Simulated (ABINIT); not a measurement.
# Beyond one shot: Diamond (Fd-3m, 2 atoms a cell), part 2 of 2

Aim: iterate the self-energy on Diamond (Fd-3m, 2 atoms a cell) and follow the gap from cycle to cycle.

ABINIT 10.8.3; LDA and many-body steps on it, plane waves. Known limits of the many-body steps: not at the basis limit; coarse k mesh.

So far. Step 10 (evGW, cycle 1): Against G0W0 in ABINIT (6×6×6 mesh, 58 bands, screening to 244.9 eV, Godby-Needs plasmon pole), the gap moves by +0.411 eV. Step 13 (evGW, cycle 2): Against the cycle before, the gap moves by +0.020 eV.

### 14. Screening, 6×6×6 mesh, 58 bands, screening to 244.9 eV

This step: RPA screening on LDA, plane waves, norm-conserving pseudopotentials.

Input file run.abi:

```
acell 3*1.0 Angstrom
rprim 
  -0.000000000000 1.783370000000 1.783370000000
  1.783370000000 -0.000000000000 1.783370000000
  1.783370000000 1.783370000000 0.000000000000
ntypat 1
znucl 6
natom 2
typat 1 1
xred 
  0.000000000000 0.000000000000 -0.000000000000
  0.250000000000 0.250000000000 0.250000000000
pp_dirpath "pseudos"
pseudos "C.upf"
ecut 37
ngkpt 6 6 6
nshiftk 1
shiftk 0 0 0
kptopt 1
chksymbreak 0
istwfk *1
occopt 1
irdwfk 1
optdriver 3
nband 58
ecuteps 9
inclvkb 2
awtr 1
symchi 1
gwcalctyp 10
mbpt_sciss 2.546 eV
nqptdm 1
qptdm 
  0 0 0
indata_prefix "in"
outdata_prefix "out"
tmpdata_prefix "tmp"
```

Command:

```
OMP_NUM_THREADS=1 mpirun -n 4 abinit run.abi > log
```

It took 1.7 s on 4 MPI ranks of Arm Neoverse V1, shared host; peak memory 0.11 GiB; 6.4 s of CPU time.

This step gave:

```
ε∞ with local fields, on this mesh, along the program's q direction : 4.907
the same without local fields                                       : 5.225
plasma frequency                                                    : 31.18 eV
plane waves in the screening matrix                                 : 113
```

This screening uses the functional's bands under a rigid shift, the mean opening of the cycle before.

### 15. Screening, 6×6×6 mesh, 58 bands, screening to 244.9 eV

This step: RPA screening on LDA from quasiparticle energies, plane waves, norm-conserving pseudopotentials.

run.abi: that of step 14 with these lines changed.

```diff
@@ -29,7 +29,21 @@
 symchi 1
+irdqps 1
 gwcalctyp 10
-mbpt_sciss 2.546 eV
-nqptdm 1
+nqptdm 15
 qptdm 
-  0 0 0
+  0.1666666667 0.0000000000 0.0000000000
+  0.3333333333 0.0000000000 0.0000000000
+  0.5000000000 0.0000000000 0.0000000000
+  0.1666666667 0.1666666667 0.0000000000
+  0.3333333333 0.1666666667 0.0000000000
+  0.5000000000 0.1666666667 0.0000000000
+  -0.3333333333 0.1666666667 0.0000000000
+  -0.1666666667 0.1666666667 0.0000000000
+  0.3333333333 0.3333333333 0.0000000000
+  0.5000000000 0.3333333333 0.0000000000
+  -0.3333333333 0.3333333333 0.0000000000
+  0.5000000000 0.5000000000 0.0000000000
+  0.5000000000 0.3333333333 0.1666666667
+  -0.3333333333 0.3333333333 0.1666666667
+  -0.3333333333 0.5000000000 0.1666666667
 indata_prefix "in"
```

Input file mrgscr.stdin:

```
2
merged
q0_SCR
out_SCR
1
```

Command:

```
OMP_NUM_THREADS=1 mpirun -n 4 abinit run.abi > log; mrgscr < mrgscr.stdin
```

Elapsed: 9.9 s, on 4 MPI ranks; peak memory 0.42 GiB.

Numbers from this step:

```
plasma frequency                    : 31.18 eV
plane waves in the screening matrix : 113
```

This screening reads the quasiparticle levels of the cycle before.

### 16. evGW, cycle 3

This step: evGW on LDA, plane waves, norm-conserving pseudopotentials.

run.abi: that of step 15 with these lines changed.

```diff
@@ -23,12 +23,10 @@
 irdwfk 1
-optdriver 3
+optdriver 4
 nband 58
-ecuteps 9
-inclvkb 2
-awtr 1
-symchi 1
-irdqps 1
 gwcalctyp 10
-nqptdm 15
-qptdm 
+ecutsigx 37
+symsigma 1
+nkptgw 16
+kptgw 
+  0.0000000000 0.0000000000 0.0000000000
   0.1666666667 0.0000000000 0.0000000000
@@ -48,2 +46,23 @@
   -0.3333333333 0.5000000000 0.1666666667
+bdgw 
+  1 8
+  1 8
+  1 8
+  1 8
+  1 8
+  1 8
+  1 8
+  1 8
+  1 8
+  1 8
+  1 8
+  1 8
+  1 8
+  1 8
+  1 8
+  1 8
+ecuteps 9
+irdscr 1
+ppmodel 1
+irdqps 1
 indata_prefix "in"
```

Command:

```
OMP_NUM_THREADS=1 mpirun -n 4 abinit run.abi > log
```

Wall time 1.7 min (4 MPI ranks); peak memory 0.7 GiB; 6.7 min of CPU time.

This step gave:

```yaml
quasiparticle_gap_on_the_mesh: 6.085 eV
gap_of_the_density_functional_on_the_mesh: 4.162 eV
k_of_the_valence_top: 0, 0, 0
k_of_the_conduction_bottom: 0.3333, 0.3333, 0
least_direct_quasiparticle_gap_on_the_computed_points: 7.864 eV
```

Against the cycle before, the gap moves by +0.002 eV.

### 17. Side by side

Times are wall times on 4 MPI ranks of Arm Neoverse V1, shared host, good to a factor of about two. A run's time includes the screening step that it read.

```
           run   mesh  bands  screening cutoff (eV)  DFT gap (eV)  gap on the mesh (eV)  direct (eV)  ε∞ used     time
          G0W0  6×6×6     58                  244.9         4.162                 5.652        7.394     5.78     17 s
evGW0, cycle 1  6×6×6     58                  244.9         4.162                 5.947        7.767     5.78  1.9 min
evGW0, cycle 2  6×6×6     58                  244.9         4.162                 5.812        7.572     5.78  1.9 min
evGW0, cycle 3  6×6×6     58                  244.9         4.162                 5.822        7.590     5.78  1.9 min
 evGW, cycle 1  6×6×6     58                  244.9         4.162                 6.063        7.841     5.01  1.9 min
 evGW, cycle 2  6×6×6     58                  244.9         4.162                 6.083        7.862     4.92  1.9 min
 evGW, cycle 3  6×6×6     58                  244.9         4.162                 6.085        7.864     4.91  1.9 min
```

### 18. Results

- G0W0: 5.652 eV
- evGW0, cycle 1: 5.947 eV
- evGW0, cycle 2: 5.812 eV
- evGW0, cycle 3: 5.822 eV
- evGW, cycle 1: 6.063 eV
- evGW, cycle 2: 6.083 eV
- evGW, cycle 3: 6.085 eV
- known limits: not at the basis limit; coarse k mesh

In words: Only the bands that the input lists are updated; the others, empty or deep, keep the functional's energies or take a rigid shift. The evGW loop starts from the last levels of evGW0, so its cycles and time come on top of those. evGW0 ends at 5.82 eV, +0.17 eV from G0W0, after 3 cycles that took 5.1 min beside the first screening; the last moved the gap by 0.010 eV. evGW ends at 6.09 eV, +0.43 eV from G0W0, after 3 cycles that took 5.7 min beside the first screening; the last moved the gap by 0.002 eV. The first cycle of evGW0 takes the full correction, without the factor Z, so it overshoots the one-shot value. Against experiment, by evGW, cycle 3: the gap of 6.09 eV lies +0.62 eV from the measured 5.47 eV (kind not stated, quoted 2024); the gap of 6.09 eV lies +0.59 eV from the measured 5.5 eV (kind not stated, quoted 2019). These are gaps on the mesh, at modest bands and cutoff. The calculation has static nuclei and no excitons; a measured gap holds zero-point and thermal motion, which mostly lowers it. Bands and cutoff are finite, so the gap is not at the basis limit. The miss can reach some tenths of an eV and take either sign; the mesh is an error of its own. The 6×6×6 mesh is coarse for this cell, which bears on the long-range parts of exchange and screening. In the updated screening the q = 0 part is built from Kohn-Sham bands under a rigid shift, the other q from the quasiparticle levels.

[Paths, hosts, dates, memory and timing lines, banners, echoed tables and standing remarks are left out of the program output.]

[Logs are printed without paths, hosts, clocks, repeated set-up lines and the standing remarks that a program may print on its own settings, such as how far it seeks lower states.]

[Runs of the session that timed out or met a known fault of the program may be left out.]

[Hosts, paths, dates, database ids (printed as entryN), source tags and the programs' standing remarks are cut or masked in the printed files.]

[G0W0 gaps are taken among the corrected bands and points alone; a level outside them can change the order at an edge.]

[Where the unnamed code stands beside ABINIT at settings called matched, ABINIT's density can come from a denser mesh and the files from another edition; pairs whose starting gaps differed by over 0.03 eV were left out, so agreement reads better than it is.]
